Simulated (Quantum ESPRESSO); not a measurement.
# RbCl (Fm-3m): phonons by level of theory, part 2 of 2

Wanted: the same phonon run on RbCl (Fm-3m) at several levels.

Quantum ESPRESSO 7.5; DFT LDA, scalar-relativistic, plane waves, PseudoDojo norm-conserving pseudopotentials.

So far, mean static dielectric tensor (ions relaxed, fixed cell): step 6 (modes with the sum rule) 4.86; step 11 (PBE PseudoDojo norm-conserving, cell volume +15.8 %, cutoff 58 …) 5.72.

The database entry behind the starting cell differs from later determinations by our own check (about 0.5 % short), so it need not match the best structure at ambient conditions.

**15. Self-consistent run for the response, PBEsol, PseudoDojo NC**

The input, scf.in:

```
&control
   calculation = 'scf'
   prefix = 'x'
   outdir = './tmp'
   pseudo_dir = './pseudo'
   tprnfor = .true.
   tstress = .true.
/
&system
   ibrav = 0
   nat = 2
   ntyp = 2
   ecutwfc = 58.0
   occupations = 'fixed'
   nbnd = 10
/
&electrons
   conv_thr = 1.0d-12
   mixing_beta = 0.7
   electron_maxstep = 100
/
ATOMIC_SPECIES
 Rb     85.4678  Rb.upf
 Cl     35.4500  Cl.upf
CELL_PARAMETERS angstrom
     0.000000000    3.271635455    3.271635455
     3.271635455    0.000000000    3.271635455
     3.271635455    3.271635455    0.000000000
ATOMIC_POSITIONS crystal
 Rb     0.000000000   0.000000000   0.000000000
 Cl     0.500000000   0.500000000   0.500000000
K_POINTS automatic
 6 6 6 0 0 0
```

On the command line:

```
> OMP_NUM_THREADS=1 mpirun -n 4 pw.x -nk 4 -in scf.in > scf.out
```

Run time: 5.2 s. Hardware: 4 MPI ranks of Intel Xeon at 2.70GHz, shared host; 19 s of CPU time.

This step gave:

```yaml
pressure: -0.01400 GPa
```

**16. Linear response at Γ, PBEsol, PseudoDojo NC**

It starts from a fresh copy of the ground state of step 15.

The input, ph.in:

```
phonons
&inputph
   prefix = 'x'
   outdir = './tmp'
   fildyn = 'g.dyn'
   tr2_ph = 1.0d-18
   epsil = .true.
/
0.000000000000 0.000000000000 0.000000000000
```

On the command line:

```
> OMP_NUM_THREADS=1 mpirun -n 4 ph.x -nk 4 -in ph.in > ph.out
```

Run time: 71 s. Hardware: 4 MPI ranks.

Numbers from this step:

```
miss of the charge sum rule                                       : 5.10e-4 e
largest acoustic frequency at the zone centre before the sum rule : -5.79 cm⁻¹
highest optical zone-centre mode (no LO-TO term)                  : 112.9 cm⁻¹
lowest optical zone-centre mode                                   : 112.9 cm⁻¹
mean high-frequency dielectric constant                           : 2.393
largest Born charge in size (third of the trace)                  : 1.166 e
```

Born charge (rows field, columns displacement), before the sum rule (e), principal values of the symmetric part by kind of site:

```csv
atom,atoms with these values,low,middle,high,mean
Rb1,1,1.17,1.17,1.17,1.17
Cl2,1,-1.17,-1.17,-1.17,-1.17
```

In full for Rb1:

```
1.17 0.00 0.00
0.00 1.17 0.00
0.00 0.00 1.17
```

The acoustic modes at Γ come out as far as 5.8 cm⁻¹ from zero, where they should vanish, a small numerical error; the Born charges miss their sum rule by 5.1e-4 e, which is good.

**17. Zone-centre analysis, PBEsol, PseudoDojo NC**

The input, dynmat.in:

```
&input
   fildyn = 'g.dyn'
   asr = 'simple'
   fileig = 'dynmat.eig'
   lperm = .true.
/
```

On the command line:

```
> dynmat.x -in dynmat.in > dynmat.out
```

It took 0.71 s on 1 thread.

Numbers from this step:

| Quantity | Value |
| --- | --- |
| highest optical zone-centre mode (no LO-TO term) | 113.0 cm⁻¹ |
| lowest optical zone-centre mode | 113.0 cm⁻¹ |
| mean static dielectric constant | 5.377 |

Unit eigenvectors of the mass-weighted matrix after the sum rule; no LO-TO term. Modes at Γ, with each element's share of the kinetic energy:

```csv
mode,frequency (cm⁻¹),symmetry,Rb %,Cl %
1,0.0,acoustic,71,29
2,0.0,acoustic,71,29
3,0.0,acoustic,71,29
4,113.0,T1u,29,71
5,113.0,T1u,29,71
6,113.0,T1u,29,71
```

With PBEsol and PseudoDojo NC the highest optical mode lies at 113 cm⁻¹, -14.3 % from the first level, in a cell 8.0 % larger.

**18. A frozen mode, PBEsol, PseudoDojo NC**

The input, frozen.in:

```
&control
   calculation = 'scf'
   prefix = 'x'
   outdir = './tmp'
   pseudo_dir = './pseudo'
   tprnfor = .true.
/
&system
   ibrav = 0
   nat = 2
   ntyp = 2
   ecutwfc = 58.0
   occupations = 'fixed'
   nbnd = 10
/
&electrons
   conv_thr = 1.0d-11
   mixing_beta = 0.7
   electron_maxstep = 100
/
ATOMIC_SPECIES
 Rb     85.4678  Rb.upf
 Cl     35.4500  Cl.upf
CELL_PARAMETERS angstrom
     0.000000000    3.271635455    3.271635455
     3.271635455    0.000000000    3.271635455
     3.271635455    3.271635455    0.000000000
ATOMIC_POSITIONS crystal
 Rb     0.000950956  -0.000950956  -0.000950956
 Cl     0.497707569   0.502292431   0.502292431
K_POINTS automatic
 6 6 6 0 0 0
```

On the command line:

```
> OMP_NUM_THREADS=1 mpirun -n 4 pw.x -nk 4 -in frozen.in > frozen.out
```

The job ended after 8.8 s (4 MPI ranks; 34 s of CPU time).

Read from the output:

```yaml
frequency_from_the_forces: 113.1 cm⁻¹
frequency_from_linear_response: 113 cm⁻¹
```

The forces give 113.1 cm⁻¹ against 113.0 cm⁻¹ from linear response after the sum rule.

**19. Modes along a direction of q (0 0 1)**

The input, dynmat.in:

```
&input
   fildyn = 'g.dyn'
   asr = 'simple'
   fileig = 'dynmat.eig'
   q(1) = 0.0
   q(2) = 0.0
   q(3) = 1.0
/
```

On the command line:

```
> dynmat.x -in dynmat.in > dynmat.out
```

Wall time 0.66 s (1 thread).

Read from the output:

| Quantity | Value |
| --- | --- |
| highest mode moved by the LO-TO term | 169.4 cm⁻¹ |

Zone-centre frequencies as printed; negative means imaginary. Modes:

```csv
mode,frequency (cm⁻¹)
1,0
2,0
3,0
4,113
5,113
6,169.4
```

The field moves one mode, from 113 to 169 cm⁻¹; the others stay.

**20. All levels side by side**

Simple sum rule. Levels:

```csv
functional,potentials,ecutwfc (Ry),k mesh,volume (Å³/atom),pressure (GPa),gap (eV),optical mode 1 (cm⁻¹),optical mode 2 (cm⁻¹),optical mode 3 (cm⁻¹),mean ε∞,CPU time (s)
LDA,PseudoDojo norm-conserving,56,6x6x6,32.43,-0.03,4.848,131.9,131.9,131.9,2.521,334.9
PBE,PseudoDojo norm-conserving,58,6x6x6,37.54,-0.01,4.838,101.8,101.8,101.8,2.282,300.6
PBEsol,PseudoDojo norm-conserving,58,6x6x6,35.02,-0.01,4.897,113,113,113,2.393,302.5
```

**21. What came out**

| Property | Result |
| --- | --- |
| space group after relaxation | Fm-3m |
| volume per atom | 32.4 Å³ |
| gap on the k-mesh | 4.85 eV |
| highest optical zone-centre mode (no LO-TO term) | 131.9 cm⁻¹ |
| highest mode moved by the LO-TO term | 183.1 cm⁻¹ |
| mean high-frequency dielectric constant | 2.52 |
| largest Born charge in size (third of the trace) | 1.16 e |
| mean static dielectric constant | 4.86 |
| imaginary optical modes at the zone centre, first level (no q mesh in this session) | none |
| highest listed optical mode, LDA with PseudoDojo NC | 131.9 cm⁻¹ |
| highest listed optical mode, PBE with PseudoDojo NC | 101.8 cm⁻¹ |
| highest listed optical mode, PBEsol with PseudoDojo NC | 113.0 cm⁻¹ |

Counted from their means, the levels span 14.6 % in volume and 26.1 % in the highest listed mode. Levels with a larger cell give a softer mode. ε∞ runs from 2.282 to 2.521 over the levels. At the LDA level the optical modes of RbCl (Fm-3m) at the zone centre (no LO-TO term) lie at 132 cm⁻¹. Along the directions run, the highest mode that the macroscopic field moves lies at 183 cm⁻¹. Lattice motion raises the mean dielectric constant from 2.521 to 4.856. The Born charge of Cl is -1.159 e against a formal charge of -1, somewhat above it. The Lyddane-Sachs-Teller relation holds: (ωLO/ωTO)² is 1.93 and ε₀/ε∞ is 1.93. These are harmonic frequencies at zero temperature: anharmonic shifts and linewidths and thermal expansion are left out.

[Host names and launcher messages were left out of these logs when they were recorded.]

[Logs are printed without paths, hosts, clocks, repeated set-up lines and the standing remarks that a program may print on its own settings, such as how far it seeks lower states.]

[Hosts, paths, dates, database ids (printed as entryN), source tags and the programs' standing remarks are cut or masked in the printed files.]
